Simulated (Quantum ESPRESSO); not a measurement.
# Magnetic state of Bi2Pt from several starts

Aim: find out which collinear order of Bi2Pt costs least.

Method: PBE; plane waves with GBRV 1.5 PBE potentials, no spin-orbit coupling, in Quantum ESPRESSO 7.5.

## (1) The structure

Symmetry: P31m, No. 157, trigonal system. The conventional cell has a = 6.620 Å, b = 6.620 Å, c = 6.347 Å, α = 90.00°, β = 90.00°, γ = 120.00°. Bi has 3 Pt at 2.74 Å nearest. Nearest to Bi lie 3 Pt at 2.81 Å. Nearest to Bi lie 3 Pt at 2.83 to 2.85 Å. Nearest to Pt lie 6 Bi at 2.74 to 2.85 Å and 2 Pt at 3.05 Å. Farther neighbours are not listed.

The cell comes from Materials Project 2023-11-01, a database of computed structures, and need not be the stable phase.

## (2) Start 1: ferro +++

The signs are those of the starting moments on the seeded atoms, the atoms that are given a moment.

File pw.in:

```
&CONTROL
  calculation = 'scf'
  prefix = 'pwscf'
  outdir = './tmp'
  pseudo_dir = './pseudo'
  disk_io = 'nowf'
/
&SYSTEM
  ibrav = 0
  celldm(1) = 8
  nat = 9
  ntyp = 2
  ecutwfc = 40
  ecutrho = 280
  nbnd = 86
  occupations = 'smearing'
  smearing = 'fd'
  degauss = 0.00367493
  nspin = 2
  starting_magnetization(1) = 0
  starting_magnetization(2) = 0.0375
/
&ELECTRONS
  conv_thr = 1.8d-08
  electron_maxstep = 150
  mixing_beta = 0.3
/
ATOMIC_SPECIES
Bi    208.9804 bi_pbe_v1.uspp.F.UPF
Pt    195.0840 pt_pbe_v1.4.uspp.F.UPF
CELL_PARAMETERS alat
   1.5637418955324    0.0000000000000    0.0000000000000
  -0.7818709477662    1.3542402064889    0.0000000000000
   0.0000000000000    0.0000000000000    1.4993175228505
ATOMIC_POSITIONS crystal
Bi      0.0000000000    0.0000000000    0.3311953400
Bi      0.6666666700    0.3333333300    0.2128037100
Bi      0.3333333300    0.6666666700    0.2128037100
Bi      0.6125475400    0.0000000000    0.7339280400
Bi      0.0000000000    0.6125475400    0.7339280400
Bi      0.3874524600    0.3874524600    0.7339280400
Pt      0.2657079800    0.0000000000    0.9999040400
Pt      0.0000000000    0.2657079800    0.9999040400
Pt      0.7342920200    0.7342920200    0.9999040400
K_POINTS automatic
6 6 6 0 0 0
```

Run with:

```
$ OMP_NUM_THREADS=1 mpirun -n 4 pw.x -nk 4 -in pw.in > pw.out
```

Log:

```text
Program PWSCF v.7.5 starts

     Message from routine setup:
     using ibrav=0 with symmetry is DISCOURAGED, use correct ibrav instead

     K-points division:     npool     =       4
     Subspace diagonalization in iterative solution of the eigenvalue problem:

     G-vector sticks info
     --------------------
     sticks:   dense  smooth     PW     G-vecs:    dense   smooth      PW
     Sum        3037    1735    499               128427    55507    8431

     Using Slab Decomposition

     bravais-lattice index     =            0
     lattice parameter (alat)  =       8.0000  a.u.
     unit-cell volume          =    1625.6399 (a.u.)^3
     number of atoms/cell      =            9
     number of atomic types    =            2
     number of electrons       =       138.00
     number of Kohn-Sham states=           86
     kinetic-energy cutoff     =      40.0000  Ry
     charge density cutoff     =     280.0000  Ry
     scf convergence threshold =      1.8E-08
     mixing beta               =       0.3000
     number of iterations used =            8  plain     mixing
     Exchange-correlation=  SLA  PW   PBX  PBC
                           (   1   4   3   4   0   0   0)

     celldm(1)=   8.000000  celldm(2)=   0.000000  celldm(3)=   0.000000
     celldm(4)=   0.000000  celldm(5)=   0.000000  celldm(6)=   0.000000

     crystal axes: (cart. coord. in units of alat)
               a(1) = (   1.563742   0.000000   0.000000 )
               a(2) = (  -0.781871   1.354240   0.000000 )
               a(3) = (   0.000000   0.000000   1.499318 )

     reciprocal axes: (cart. coord. in units 2 pi/alat)
               b(1) = (  0.639492  0.369211 -0.000000 )
               b(2) = (  0.000000  0.738421  0.000000 )
               b(3) = (  0.000000 -0.000000  0.666970 )

     PseudoPot. # 1 for Bi read from file:
     bi_pbe_v1.uspp.F.UPF
     Pseudo is Ultrasoft + core correction, Zval = 15.0
     Generated by new atomic code, or converted to UPF format
     Using radial grid of  899 points,  6 beta functions with:
                l(1) =   0
                l(2) =   0
                l(3) =   1
                l(4) =   1
                l(5) =   2
                l(6) =   2
     Q(r) pseudized with  6 coefficients,  rinner =    1.000   1.000   1.000
                                                       1.000   1.000

     PseudoPot. # 2 for Pt read from file:
     pt_pbe_v1.4.uspp.F.UPF
     Pseudo is Ultrasoft + core correction, Zval = 16.0
     Generated by new atomic code, or converted to UPF format
     Using radial grid of  985 points,  6 beta functions with:
                l(1) =   0
                l(2) =   0
                l(3) =   1
                l(4) =   1
                l(5) =   2
                l(6) =   2
     Q(r) pseudized with  8 coefficients,  rinner =    1.300   1.300   1.300
                                                       1.300   1.300

     atomic species   valence    mass     pseudopotential
     Bi               15.00   208.98040     Bi( 1.00)
     Pt               16.00   195.08400     Pt( 1.00)

     Starting magnetic structure
     atomic species   magnetization
     Bi              0.000
     Pt              0.037

      6 Sym. Ops. (no inversion) found

   Cartesian axes

     site n.     atom                  positions (alat units)
         1        Bi     tau(   1) = (   0.0000000   0.0000000   0.4965670  )
         2        Bi     tau(   2) = (   0.7818710   0.4514134   0.3190603  )
         3        Bi     tau(   3) = (  -0.0000000   0.9028268   0.3190603  )
         4        Bi     tau(   4) = (   0.9578663   0.0000000   1.1003912  )
         5        Bi     tau(   5) = (  -0.4789331   0.8295365   1.1003912  )
         6        Bi     tau(   6) = (   0.3029378   0.5247037   1.1003912  )
         7        Pt     tau(   7) = (   0.4154987   0.0000000   1.4991736  )
         8        Pt     tau(   8) = (  -0.2077494   0.3598324   1.4991736  )
         9        Pt     tau(   9) = (   0.5741216   0.9944078   1.4991736  )

     number of k points=    34  Fermi-Dirac smearing, width (Ry)=  0.0037
                       cart. coord. in units 2pi/alat
        k(    1) = (   0.0000000   0.0000000   0.0000000), wk =   0.0046296
        k(    2) = (   0.0000000   0.0000000   0.1111617), wk =   0.0092593
        k(    3) = (   0.0000000   0.0000000   0.2223234), wk =   0.0092593
        k(    4) = (   0.0000000   0.0000000  -0.3334851), wk =   0.0046296
        k(    5) = (   0.0000000   0.1230702   0.0000000), wk =   0.0277778
        [... 29 further k-points ...]

     Dense  grid:   128427 G-vectors     FFT dimensions: (  72,  72,  64)

     Smooth grid:    55507 G-vectors     FFT dimensions: (  54,  54,  50)

     Check: negative core charge=   -0.000002
     Generating pointlists ...
     new r_m :   0.2671 (alat units)  2.1370 (a.u.) for type    1
     new r_m :   0.2671 (alat units)  2.1370 (a.u.) for type    2

     Initial potential from superposition of free atoms

     starting charge     130.4997, renormalised to     138.0000

     negative rho (up, down):  4.348E-01 4.127E-01
     Starting wfcs are   90 randomized atomic wfcs

     Self-consistent Calculation

     iteration #  1     ecut=    40.00 Ry     beta= 0.30
     Davidson diagonalization with overlap
     ethr =  1.00E-02,  avg # of iterations =  6.0

     negative rho (up, down):  4.085E-01 3.921E-01

     total energy              =   -1734.31039650 Ry
     estimated scf accuracy    <      31.88662793 Ry

     total magnetization       =     0.73 Bohr mag/cell
     absolute magnetization    =     0.96 Bohr mag/cell

     iteration #  2     ecut=    40.00 Ry     beta= 0.30
     Davidson diagonalization with overlap
     ethr =  1.00E-02,  avg # of iterations =  2.8

     negative rho (up, down):  4.054E-01 3.918E-01

     total energy              =   -1743.12508981 Ry
     estimated scf accuracy    <      14.78494078 Ry

     total magnetization       =     0.17 Bohr mag/cell
     absolute magnetization    =     0.17 Bohr mag/cell

     iteration #  3     ecut=    40.00 Ry     beta= 0.30
     Davidson diagonalization with overlap
     ethr =  1.00E-02,  avg # of iterations =  2.0

     negative rho (up, down):  3.974E-01 3.893E-01

     total energy              =   -1743.35013151 Ry
     estimated scf accuracy    <       1.77679715 Ry

     total magnetization       =     0.10 Bohr mag/cell
     absolute magnetization    =     0.18 Bohr mag/cell

     [... further iterations left out ...]

     iteration # 11     ecut=    40.00 Ry     beta= 0.30
     Davidson diagonalization with overlap
     ethr =  7.93E-08,  avg # of iterations =  2.0

     negative rho (up, down):  3.901E-01 3.901E-01

     total energy              =   -1743.86262234 Ry
     estimated scf accuracy    <       0.00001552 Ry

     total magnetization       =    -0.00 Bohr mag/cell
     absolute magnetization    =     0.01 Bohr mag/cell

     iteration # 12     ecut=    40.00 Ry     beta= 0.30
     Davidson diagonalization with overlap
     ethr =  1.12E-08,  avg # of iterations =  1.4

     negative rho (up, down):  3.901E-01 3.901E-01

     total energy              =   -1743.86262428 Ry
     estimated scf accuracy    <       0.00000029 Ry

     total magnetization       =    -0.00 Bohr mag/cell
     absolute magnetization    =     0.00 Bohr mag/cell

     iteration # 13     ecut=    40.00 Ry     beta= 0.30
     Davidson diagonalization with overlap
     ethr =  2.07E-10,  avg # of iterations =  4.1

     negative rho (up, down):  3.901E-01 3.901E-01

     total energy              =   -1743.86262454 Ry
     estimated scf accuracy    <       0.00000020 Ry

     total magnetization       =    -0.00 Bohr mag/cell
     absolute magnetization    =     0.00 Bohr mag/cell

     iteration # 14     ecut=    40.00 Ry     beta= 0.30
     Davidson diagonalization with overlap
     ethr =  1.43E-10,  avg # of iterations =  1.9

     negative rho (up, down):  3.901E-01 3.901E-01

     Magnetic moment per site  (integrated on atomic sphere of radius R)
     atom   1 (R=0.267)  charge= 11.9836  magn= -0.0000
     atom   2 (R=0.267)  charge= 11.9480  magn= -0.0000
     atom   3 (R=0.267)  charge= 11.9480  magn= -0.0000
     atom   4 (R=0.267)  charge= 11.9534  magn= -0.0000
     atom   5 (R=0.267)  charge= 11.9534  magn= -0.0000
     atom   6 (R=0.267)  charge= 11.9534  magn= -0.0000
     atom   7 (R=0.267)  charge= 13.9965  magn=  0.0001
     atom   8 (R=0.267)  charge= 13.9965  magn=  0.0001
     atom   9 (R=0.267)  charge= 13.9965  magn=  0.0001

     End of self-consistent calculation

     [... lines left out ...]
     the Fermi energy is    13.2089 ev

!    total energy              =   -1743.86262463 Ry
     estimated scf accuracy    <          3.9E-09 Ry
     smearing contrib. (-TS)   =      -0.00229852 Ry
     internal energy E=F+TS    =   -1743.86032612 Ry

     The total energy is F=E-TS. E is the sum of the following terms:
     one-electron contribution =    -541.48443660 Ry
     hartree contribution      =     363.07847570 Ry
     xc contribution           =    -558.78991017 Ry
     ewald contribution        =   -1006.66445504 Ry

     total magnetization       =    -0.00 Bohr mag/cell
     absolute magnetization    =     0.00 Bohr mag/cell

     convergence has been achieved in  14 iterations

=------------------------------------------------------------------------------=
   JOB DONE.
=------------------------------------------------------------------------------=
```

Wall time 3.9 min (4 MPI ranks of Intel Xeon Platinum 8488C (Sapphire Rapids), shared host); peak memory 1.6 GiB.

Spin moment in the atom's sphere by atom:

| atom | spin moment in the atom's sphere (μB) |
| --- | --- |
| Bi1 | 0.0000 |
| Bi2 | 0.0000 |
| Bi3 | 0.0000 |
| Bi4 | 0.0000 |
| Bi5 | 0.0000 |
| Bi6 | 0.0000 |
| Pt7 | 0.0001 |
| Pt8 | 0.0001 |
| Pt9 | 0.0001 |

This step gave:

```
smearing term TS       : 0.03127 eV
magnetization          : 0 μB
absolute magnetization : 0 μB
final state            : non-magnetic
```

Valence density in the ac plane at fractional y = 0.000, with atoms of Bi and Pt within 0.2 Å of it. It is the smooth field of the valence electrons, not physical close to the nuclei.

Ten even steps from '_' (-0.3 e/Å³) to '@' (6.4 e/Å³), each cell a mean:
```
____..##%%%%##::____________________
____..::****::..__........__________
______........__..::==++--..________
________________..==%%**##::________
________________..++##..@@::________
________________..--##%%++..________
__________________..::::....________
______________________..____________
....____________________________....
**--..________________________..::++
==%%::________________________..==%%
::%%::________________________..++##
##==..________________________..::**
::..........____________________..::
..__....----....____________________
____..==@@@@++..____________________
____::%%..__@@::____________________
```
Columns run along a (6.6 Å), rows up along c (6.3 Å). Atoms in or near the plane, at fractional coordinates: Bi at (0.00, 0.33), Bi at (0.61, 0.73), Pt at (0.27, 0.00).

(Part 1 of 2 ends here.)

[Logs and program files are shortened in this print: banners, set-up blocks, solver, clock and traceback lines can be left out without a mark of their own.]

[Logs are printed without paths, hosts, clocks, repeated set-up lines and the standing remarks that a program may print on its own settings, such as how far it seeks lower states.]

[Hosts, paths, dates, database ids (printed as entryN), source tags and the programs' standing remarks are cut or masked in the printed files.]

[Where a cell is said to come from a database of computed structures, the database is the Materials Project.]
